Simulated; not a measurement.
# SnClF3 (model structure): what the settings do to the optical spectrum, part 2 of 2

How far do the settings move the optical read-outs of SnClF3 (model structure)? The structure is a model built here, which may or may not match a known phase.

DFT, PBE, plane-wave PAW, default files, scalar-relativistic, independent-particle optical response without local fields.

So far. Step 4 (Sum at the mesh points, 12×12×1): The static polarisability hardly moves (0.6875 to 0.6873 Å) and the least direct gap stays at 2.86 eV, in 68 % of the base run's time. Step 5 (Scissors of 0.8 eV): The static polarisability goes from 0.688 to 0.638 Å, the least direct gap goes from 2.86 to 3.66 eV and the onset goes from 4.19 to 4.84 eV, at about the same cost.

## (7) Biaxial strain, x -4.0 %, y -4.0 %

How does the response follow a deformation of the cell?

The input, input.yaml:

```yaml
crystal:
  lattice:
    - [4.02970192, 0.0, 0.0]
    - [4.02970192, 4.02970192, 0.0]
    - [0.0, 0.0, 32.1472431269]
  atoms:
    - { symbol: Sn, position: [0.0, 0.0, 0.3053448668] }
    - { symbol: Cl, position: [0.0, 0.0, 0.3770074709] }
    - { symbol: F, position: [0.5, 0.5, 0.3038589958] }
    - { symbol: F, position: [0.5, 0.0, 0.3038589958] }
    - { symbol: F, position: [0.0, 0.0, 0.2465171102] }
  periodic: [true, true, false]
kpoints:
  mp_grid: { grid: [9, 9, 1] }
scf:
  occupations: { method: fixed }
hamiltonian:
  xc: pbe
  pseudopotentials: { kind: paw }
output:
  optics:
    e_range: [0, 12]
    de: 0.05
    sigma: 0.1
    nscf_kmesh: { grid: [14, 14, 1] }
    bands: { spectra_wanted_up_to: 12 }
```

On the command line:

```bash
dft run input.yaml --threads 4 --pin off --max-ram 8192MiB --backend cpu --events-out ev --progress --plain --runs-dir out
```

Numbers of over 12 decimals in the logs are rounded to 6 here.

The program printed:

```text
[...]
Crystal: 5 atoms, lattice volume = 522.023 Å³
Basis set: ecut = 420 eV, 10251 PW (Γ)
Bands: 26, of which v1, the nominal top of the filled ones, is band 21 counted from 1 (20 counted from 0)
[...]
k-points: 15 of 81
[...]
SCF 1 converged in 12 iterations: F = -9530.357193 eV  dr2 = 5.82e-13
[...]
SCF converged after 12 iterations
Free energy (F): -9530.357193 eV
[...]
Fermi energy:    -8.849469 eV
[...]
(head of the table of spectra)
# eps_inf(xx yy zz) = 1.270629 1.270629 1.393464
# eps_inf_bands = all
# eps_inf_summed_bands(xx yy zz) = 1.225208 1.225208 1.350471
# eps_inf_completed(xx yy zz) = 1.270629 1.270629 1.393464
# k_sum = mesh_cells
# eps2_relative_error = 0.0008
# eps_inf_relative_error = 0.0067
# f_sum_n_eff(xx yy zz) = 12.758753 12.758753 12.812413 of n_electrons = 42.000000
# f_sum_n_eff_momentum_only(xx yy zz) = 13.170258 13.170258 13.816117
# n_bands = 55
# n_bands_set_by = photon_energy
# valid_up_to_ev = 16.140818
# evaluated_top_ev = 42.350000
# all_electron_strengths = true
# band_completion = completed
# lanczos_steps = 10
# wanted_up_to_ev = 12.000000
# change_inside_cells = 0.0013 (estimated)
```

The job ended after 52 s (4 threads of Intel Xeon Platinum 8488C (Sapphire Rapids), shared host; peak memory 1.9 GiB).

Read-outs, printed or worked out from the files:

* static polarisability along x: 0.6923 Å
* onset (0.5 % absorbance, or the direct gap if higher): 5.783 eV
* strongest absorbance peak: 9.720 eV
* peak absorbance: 12.26 %
* least direct gap on the mesh: 3.048 eV
* bands summed: 55
* spectra valid up to: 16.14 eV
* program's estimate of the k-sum error in Im epsilon: 0.08 %
* electrons in the f-sum: 12.76

The atoms keep their fractional positions in the strained cell; they aren't relaxed.

The absorbance of the free sheet has structure finer than the step of the table below, so its rows give means over 0.25 eV, whole bins alone (the curve runs from 0 to 12 eV). Peaks (eV: height): base run 5.950: 2.77, 9.000: 8.99, 9.650: 8.53, 10.600: 6.38, 11.700: 10.4; biaxial strain, x -4.0 %, y -4.0 % 6.450: 4.79, 9.700: 12.2, 11.650: 10.8.

The runs together. Absorbance of the free sheet against photon energy; means over each step:

```
photon energy (eV)  base run (%)  biaxial strain, x -4.0 %, y -4.0 % (%)
              2.50        1.9e-5                                       0
              2.75        0.0349                                  2.7e-4
              3.00         0.186                                  0.0658
              3.25         0.158                                   0.166
              3.50         0.123                                   0.132
              3.75         0.110                                   0.105
              4.00         0.329                                  0.0932
              4.25         0.512                                   0.271
              4.50         0.482                                   0.426
              4.75         0.422                                   0.446
              5.00         0.416                                   0.386
              5.25         0.495                                   0.366
              5.50          1.35                                   0.390
              5.75          2.24                                   0.488
              6.00          2.65                                   0.795
              6.25          1.94                                    1.57
              6.50          1.55                                    4.02
              6.75          1.10                                    2.04
              7.00         0.504                                    1.29
              7.25         0.233                                   0.905
              7.50         0.392                                    1.13
              7.75          1.02                                    1.50
              8.00         0.882                                    1.32
              8.25          1.28                                    1.56
              8.50          5.94                                    1.76
              8.75          7.48                                    1.78
              9.00          8.44                                    3.20
              9.25          6.43                                    6.14
              9.50          6.60                                    7.85
              9.75          7.21                                    11.2
             10.00          4.14                                    8.23
             10.25          4.37                                    6.21
             10.50          6.07                                    6.84
             10.75          6.05                                    6.23
             11.00          6.16                                    5.53
             11.25          5.28                                    5.09
             11.50          7.08                                    8.88
             11.75          9.74                                    9.98
```

The static polarisability goes from 0.688 to 0.692 Å, the least direct gap goes from 2.86 to 3.05 eV and the onset goes from 4.19 to 5.78 eV, at about the same cost.

## (8) Spin-orbit coupling

Does spin-orbit coupling matter here? It needs spinor wave functions, so it costs several times more.

This step: DFT, PBE, plane-wave PAW, default files, with spin-orbit coupling, independent-particle optical response without local fields.

Changes to input.yaml since step 7:

```diff
@@ -2,4 +2,4 @@
   lattice:
-    - [4.02970192, 0.0, 0.0]
-    - [4.02970192, 4.02970192, 0.0]
+    - [4.1976061666, 0.0, 0.0]
+    - [4.1976061666, 4.1976061666, 0.0]
     - [0.0, 0.0, 32.1472431269]
@@ -18,3 +18,6 @@
   xc: pbe
-  pseudopotentials: { kind: paw }
+  pseudopotentials: { kind: paw_fr }
+magnetization:
+  noncollinear: true
+  spin_orbit: true
 output:
@@ -24,3 +27,3 @@
     sigma: 0.1
-    nscf_kmesh: { grid: [14, 14, 1] }
+    nscf_kmesh: { grid: [12, 12, 1] }
     bands: { spectra_wanted_up_to: 12 }
```

The program printed:

```text
[...]
Crystal: 5 atoms, lattice volume = 566.431 Å³
Basis set: ecut = 420 eV, 10919 PW (Γ)
Bands: 52, of which v1, the nominal top of the filled ones, is band 42 counted from 1 (41 counted from 0)
[...]
k-points: 15 of 81
[...]
SCF 1 converged in 12 iterations: F = -9532.690332 eV  dr2 = 9.11e-12
[...]
SCF converged after 12 iterations
Magnetization: |M| = 0.0000 μB,  M = (+0.0000, +0.0000, +0.0000) μB
[...]
Free energy (F): -9532.690332 eV
[...]
Fermi energy:    -8.942989 eV
[...]
(head of the table of spectra)
# eps_inf(xx yy zz) = 1.269019 1.269019 1.395294
# eps_inf_bands = all
# eps_inf_summed_bands(xx yy zz) = 1.224330 1.224330 1.353187
# eps_inf_completed(xx yy zz) = 1.269019 1.269019 1.395294
# k_sum = mesh_cells
# eps2_relative_error = 0.0010
# eps_inf_relative_error = 0.0067
# f_sum_n_eff(xx yy zz) = 12.307585 12.307585 12.448920 of n_electrons = 42.000000
# f_sum_n_eff_momentum_only(xx yy zz) = 12.813187 12.813187 13.579853
# n_bands = 110
# n_bands_set_by = photon_energy
# valid_up_to_ev = 15.669853
# evaluated_top_ev = 40.700000
# all_electron_strengths = true
# band_completion = completed
# lanczos_steps = 11
# wanted_up_to_ev = 12.000000
# change_inside_cells = 0.0017 (estimated)
```

Wall time 5.4 min (4 threads); peak memory 4.7 GiB.

Read-outs, printed or worked out from the files:

* static polarisability along x: 0.6882 Å
* onset (0.5 % absorbance, or the direct gap if higher): 4.182 eV
* strongest absorbance peak: 11.67 eV
* peak absorbance: 10.12 %
* least direct gap on the mesh: 2.825 eV
* bands summed: 110
* spectra valid up to: 15.67 eV
* program's estimate of the k-sum error in Im epsilon: 0.1 %
* electrons in the f-sum: 12.31

The absorbance of the free sheet has structure finer than the step of the table below, so its rows give means over 0.25 eV, whole bins alone (the curve runs from 0 to 12 eV). Peaks (eV: height): base run 5.950: 2.77, 9.000: 8.99, 9.650: 8.53, 10.600: 6.38, 11.700: 10.4; spin-orbit coupling 5.950: 2.78, 8.950: 9.17, 9.650: 8.38, 11.000: 6.33, 11.650: 10.1.

The runs together. The absorbance of the free sheet by photon energy; means over each step:

```csv
photon energy (eV),base run (%),spin-orbit coupling (%)
2.50,1.9e-5,5.1e-5
2.75,0.0349,0.0360
3.00,0.186,0.181
3.25,0.158,0.160
3.50,0.123,0.125
3.75,0.110,0.112
4.00,0.329,0.324
4.25,0.512,0.514
4.50,0.482,0.486
4.75,0.422,0.427
5.00,0.416,0.422
5.25,0.495,0.498
5.50,1.35,1.34
5.75,2.24,2.25
6.00,2.65,2.67
6.25,1.94,1.95
6.50,1.55,1.56
6.75,1.10,1.11
7.00,0.504,0.513
7.25,0.233,0.244
7.50,0.392,0.418
7.75,1.02,1.00
8.00,0.882,0.882
8.25,1.28,1.53
8.50,5.94,6.11
8.75,7.48,7.58
9.00,8.44,8.40
9.25,6.43,6.26
9.50,6.60,6.48
9.75,7.21,7.09
10.00,4.14,4.16
10.25,4.37,4.69
10.50,6.07,5.87
10.75,6.05,5.86
11.00,6.16,6.19
11.25,5.28,5.15
11.50,7.08,7.27
11.75,9.74,9.53
```

The static polarisability stays at 0.688 Å, the least direct gap goes from 2.86 to 2.83 eV and the onset goes from 4.19 to 4.18 eV, at 7.0 times the base run's time.

## (9) Cost and result

Missteps, static runs and runs along another axis are left out of this table.

Times are for 4 threads of Intel Xeon Platinum 8488C (Sapphire Rapids), shared host. The runs compared:

```
no.                                                run  least direct gap on the mesh (eV)  static polarisability along x (Å)     time  memory (GiB)
  1                                           spectrum                              2.862                             0.6875     46 s           1.7
  2  sum at the mesh points, 12×12×1 (k not converged)                              2.862                             0.6873     32 s           1.5
  3                                 scissors of 0.8 eV                              3.662                             0.6379     42 s           1.7
  4                 biaxial strain, x -4.0 %, y -4.0 %                              3.048                             0.6923     52 s           1.9
  5                                spin-orbit coupling                              2.825                             0.6882  5.4 min           4.7
```

## (10) What came out

| Quantity | Value |
| --- | --- |
| static polarisability along x | 0.688 Å |
| onset (0.5 % absorbance, or the direct gap if higher) | 4.19 eV |
| strongest absorbance peak | 11.7 eV |
| peak absorbance | 10.4 % |

The static polarisability, missteps apart, moves most in “scissors of 0.8 eV” (-7 %). It changes by under 1 % in “biaxial strain, x -4.0 %, y -4.0 %”, “spin-orbit coupling” and “sum at the mesh points, 12×12×1”. The absorbance passes 0.5 % only at 4.19 eV, 1.33 eV above the least direct gap: the lowest transitions are weak or forbidden for this polarisation, or few states take part. Across the runs of step 9 the least direct gap on the mesh runs from 2.83 eV (spin-orbit coupling) to 3.66 eV (scissors of 0.8 eV), while the wall time spans a factor of 10. Excitons and phonon-assisted transitions are missing, and so are local fields; PBE gaps are as a rule too small, which pulls the onset down and the polarisability up. In the base run ε includes the program's bounded estimate of what the bands above those summed add. Spin-orbit coupling is left out of the base run although heavy atoms are present. In the base run the cell is 32.1 Å high, and the in-plane polarisability is (ε − 1) times that height over 4π; a run in another cell uses its own height.

[Logs are printed without paths, hosts, clocks, repeated set-up lines and the standing remarks that a program may print on its own settings, such as how far it seeks lower states.]

[Hosts, paths, dates, database ids (printed as entryN), source tags and the programs' standing remarks are cut or masked in the printed files.]
